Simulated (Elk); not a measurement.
# Electronic structure of magnetic NaFeO2, part 2 of 2

Aim: the bands and densities of states of NaFeO2 in the lowest state of several starts.

Elk 11.2.3 (patched build); PBE with U = 4.50 eV on Fe d; all-electron APW+lo, Dirac cores, scalar-relativistic bands.

So far: The starting structure; The magnetic state.

The database entry behind the starting cell differs from later determinations by our own check (an axis about 1.0 % short against later determinations), so it need not match the best structure at ambient conditions.

**3. Bands and density of states**

The potential is kept. Point names follow a standard table for this cell's lattice and can differ from other conventions. The density of states is interpolated from the levels on the mesh (so its value at the Fermi level can differ from the smeared one of the ground-state run), and the bands are solved anew along a path of special points.

The input, elk.in:

```
tasks
  10
  20
  15

xctype
  20

rgkmax
  7.0

nempty
  8

swidth
  0.001837

reducebf
  0.6

epsengy
  1e-05

maxscl
  100

lmaxi
  3

spinpol
  .true.

sppath
  './'

avec
  2.85229378949 1.64677258704 10.03700906533
  -2.85229378949 1.64677258704 10.03700906533
  0.00000000000 -6.58709034853 20.07401813066

atoms
  3
  'Na.in'
  2
  0.0000000000 0.0000000000 0.0000000000   0.000000 0.000000 0.000000
  0.0000000000 0.0000000000 0.5000000000   0.000000 0.000000 0.000000
  'Fe.in'
  2
  0.5000000000 0.5000000000 0.2500000000   0.000000 0.000000 -0.000400
  0.5000000000 0.5000000000 0.7500000000   0.000000 0.000000 0.000400
  'O.in'
  4
  0.7780000000 0.7780000000 0.3890000000   0.000000 0.000000 0.000000
  0.7780000000 0.7780000000 0.8890000000   0.000000 0.000000 0.000000
  0.2220000000 0.2220000000 0.1110000000   0.000000 0.000000 0.000000
  0.2220000000 0.2220000000 0.6110000000   0.000000 0.000000 0.000000

ngridk
  10 10 5

dft+u
  1 1
  2 2 0.165372 0.000000

wplot
  300 60 1
  -0.35000 0.25000

plot1d
  7 84
  0.00000000 0.00000000 0.00000000
  -0.27018924 0.27018924 0.00000000
  -0.72981076 -0.27018924 -1.00000000
  -0.50000000 -0.50000000 -1.00000000
  0.00000000 0.00000000 0.00000000
  -0.50000000 -0.50000000 -0.50000000
  -0.73654051 -0.26345949 -0.50000000
```

Run with:

```bash
$ OMP_NUM_THREADS=8 elk
```

Log:

```text
┌─────────────────────────────────┐
│ Elk code version 11.2.3 started │
└─────────────────────────────────┘

Info(readinput): the functional depends on the density's gradient
 muffin-tin radial points multiplied by    2.00000
 (not where nrmtscf is given)

┌───────────────────┐
│ Current task : 10 │
└───────────────────┘
Info(checkmt): changed muffin-tin radius of species 2 (Fe) from   2.4000 to   2.0806
Info(checkmt): changed muffin-tin radius of species 3 (O) from   1.8000 to   1.5604

Info(writedos):
 Total density of states written to TDOS.OUT

 Partial density of states written to PDOS_Sss_Aaaaa.OUT
 for all species and atoms

 Spin-quantisation axis :    0.000000000       0.000000000       1.000000000

 Eigenvalues of a random matrix symmetrised with the site
 symmetries in the Yₗₘ basis written to ELMIREP.OUT for all
 species and atoms. Degenerate eigenvalues correspond to
 irreducible representations of each site symmetry group

 Interstitial density of states written to IDOS.OUT

 Fermi energy is at zero in plots

 DOS units are states/Hartree/unit cell

┌───────────────────┐
│ Current task : 20 │
└───────────────────┘

Info(bandstr):
 Band structure plot written to BAND.OUT

 Fermi energy is at zero in plot

 Vertex location lines written to BANDLINES.OUT

┌───────────────────┐
│ Current task : 15 │
└───────────────────┘

Warning(init1): few empty states an atom for a second variation :    8.000000000
 they are its basis, with spin, DFT+U, afieldc (12 by default), in Hartree-Fock and RDMFT; 30 and more for pressures

Info(writelsj):
 muffin-tin L, S and J expectation values written to LSJ.OUT

┌──────────────────┐
│ Elk code stopped │
└──────────────────┘
```

It took 2.8 min on 8 threads of Arm Neoverse V1, shared host; peak memory 1.5 GiB.

Electronic bands along the path, in eV, zero at the Fermi level; # counts the bands kept:

```
          point  up #16  up #17  up #18  up #19  down #16  down #17  down #18  down #19
              Γ   -1.40   -1.23    1.10    1.40     -1.40     -1.23      1.10      1.40
        halfway   -1.63   -1.40    1.19    1.64     -1.63     -1.40      1.19      1.64
              C   -1.53   -1.47    0.87    1.64     -1.53     -1.47      0.87      1.64
        halfway   -1.55   -1.43    0.86    1.62     -1.55     -1.43      0.86      1.62
             C2   -1.53   -1.47    0.87    1.64     -1.53     -1.47      0.87      1.64
        halfway   -1.54   -1.28    1.22    1.51     -1.54     -1.28      1.22      1.51
             Y2   -1.22   -1.22    1.04    1.36     -1.22     -1.22      1.04      1.36
        halfway   -1.31   -1.22    1.07    1.38     -1.31     -1.22      1.07      1.38
              Γ   -1.40   -1.23    1.10    1.40     -1.40     -1.23      1.10      1.40
0.54 of the way   -1.75   -0.99    1.04    1.52     -1.75     -0.99      1.04      1.52
             M2   -2.00   -0.82    0.96    1.46     -2.00     -0.82      0.96      1.46
        halfway   -1.96   -1.49    1.32    1.36     -1.96     -1.49      1.32      1.36
              D   -2.03   -1.22    1.09    1.48     -2.03     -1.22      1.09      1.48
```

The density of states has structure finer than the step of the table below, so its rows give means over 0.5 eV, whole bins alone (the curve runs from -9.52 to 6.75 eV). Peaks (eV: height): up = down -8.33: 4.62, -7.89: 4.51, -1.25: 4.44, 1.63: 6.96; Na1 p up -5.66: 0.0117, 2.45: 0.0133, 5.33: 0.0522, 6.15: 0.0561; Na1 p down -5.66: 0.0117, 2.45: 0.0133, 5.33: 0.0522, 6.15: 0.0561; Fe3 d up -8.54: 2.46, -8.33: 2.74, -7.89: 2.88, -7.29: 2.14; Fe3 d down 1.20: 2.47, 1.63: 5.73, 2.50: 2.30, 2.94: 2.31.

Table of density of states by energy, zero at the Fermi level; means over each step; values in states/eV/cell:

```
energy (eV)  up = down  Na1 p up  Na1 p down  Fe3 d up  Fe3 d down  O5 p up  O5 p down
       -9.0     0.0135    8.4e-6      8.4e-6   0.00802      5.3e-5  0.00108     2.3e-4
       -8.5       3.37   0.00297     0.00297      2.02      0.0198    0.245     0.0794
       -8.0       3.51   0.00355     0.00355      2.21      0.0383    0.141      0.157
       -7.5       2.82   0.00240     0.00240      2.03      0.0240   0.0977     0.0702
       -7.0      0.285    1.8e-4      1.8e-4     0.219     0.00194  0.00781    0.00513
       -6.5       1.02   0.00186     0.00186     0.181      0.0240    0.123     0.0823
       -6.0       1.92   0.00486     0.00486     0.233      0.0783    0.179      0.244
       -5.5       2.75   0.00697     0.00697     0.373       0.148    0.234      0.382
       -5.0       2.57   0.00522     0.00522     0.398       0.217    0.180      0.394
       -4.5       2.60   0.00515     0.00515     0.282       0.195    0.286      0.381
       -4.0       2.54   0.00635     0.00635     0.241       0.211    0.418      0.260
       -3.5       2.69   0.00701     0.00700     0.185       0.131    0.472      0.310
       -3.0       2.25   0.00688     0.00688    0.0842      0.0634    0.316      0.410
       -2.5       1.65   0.00534     0.00534    0.0320      0.0210    0.230      0.334
       -2.0       1.25   0.00488     0.00488     0.288      0.0554    0.229     0.0664
       -1.5       1.72   0.00544     0.00544     0.414      0.0430    0.256      0.192
       -1.0       1.03   0.00196     0.00196     0.258      0.0343    0.181     0.0922
       -0.5          0         0           0         0           0        0          0
        0.0          0         0           0         0           0        0          0
        0.5          0         0           0         0           0        0          0
        1.0       1.51    8.0e-4      8.0e-4   0.00696        1.17   0.0297     0.0261
        1.5       4.34   0.00214     0.00214    0.0197        3.50   0.0620     0.0993
        2.0      0.167    1.1e-4      1.1e-4    2.6e-4       0.135  0.00197    0.00324
        2.5       2.00   0.00700     0.00700   0.00556        1.27   0.0346     0.0813
        3.0       2.04   0.00487     0.00487   0.00488        1.36   0.0785      0.103
        3.5      0.419   0.00348     0.00348   0.00181       0.138   0.0156     0.0298
        4.0      0.493   0.00773     0.00773   0.00305      0.0605   0.0244     0.0321
        4.5      0.517    0.0136      0.0136   0.00319      0.0450   0.0260     0.0292
        5.0      0.735    0.0298      0.0298   0.00383      0.0411   0.0324     0.0342
        5.5      0.723    0.0391      0.0391   0.00320      0.0243   0.0271     0.0290
        6.0      0.767    0.0468      0.0468   0.00418      0.0212   0.0283     0.0296
```

**4. What came out**

| Item | Value |
| --- | --- |
| state | antiferromagnetic |
| largest moment | 4.13 μB |

What this shows: Right at the Fermi level (the table gives means over its steps) the density of states is 0 states/eV a cell for spin up and 0 for spin down: a gap in both channels. Within the window shown, the centres of the Fe3 d states of the two spins lie 7.7 eV apart, a rough measure of the splitting of the spins, to which the U adds. The state is the lowest of the starts that converged. These are Kohn–Sham levels without spin–orbit coupling. With a GGA and lmaxo under 10 this build's totals carry angular errors that reach some ten meV an atom in oxides, so smaller differences are in doubt.

[Logs and program files are shortened in this print: banners, set-up blocks, solver, clock and traceback lines can be left out without a mark of their own.]

[Logs are printed without paths, hosts, clocks, repeated set-up lines and the standing remarks that a program may print on its own settings, such as how far it seeks lower states.]

[Hosts, paths, dates, database ids (printed as entryN), source tags and the programs' standing remarks are cut or masked in the printed files.]

[Where a cell is said to come from a database of computed structures, the database is the Materials Project.]
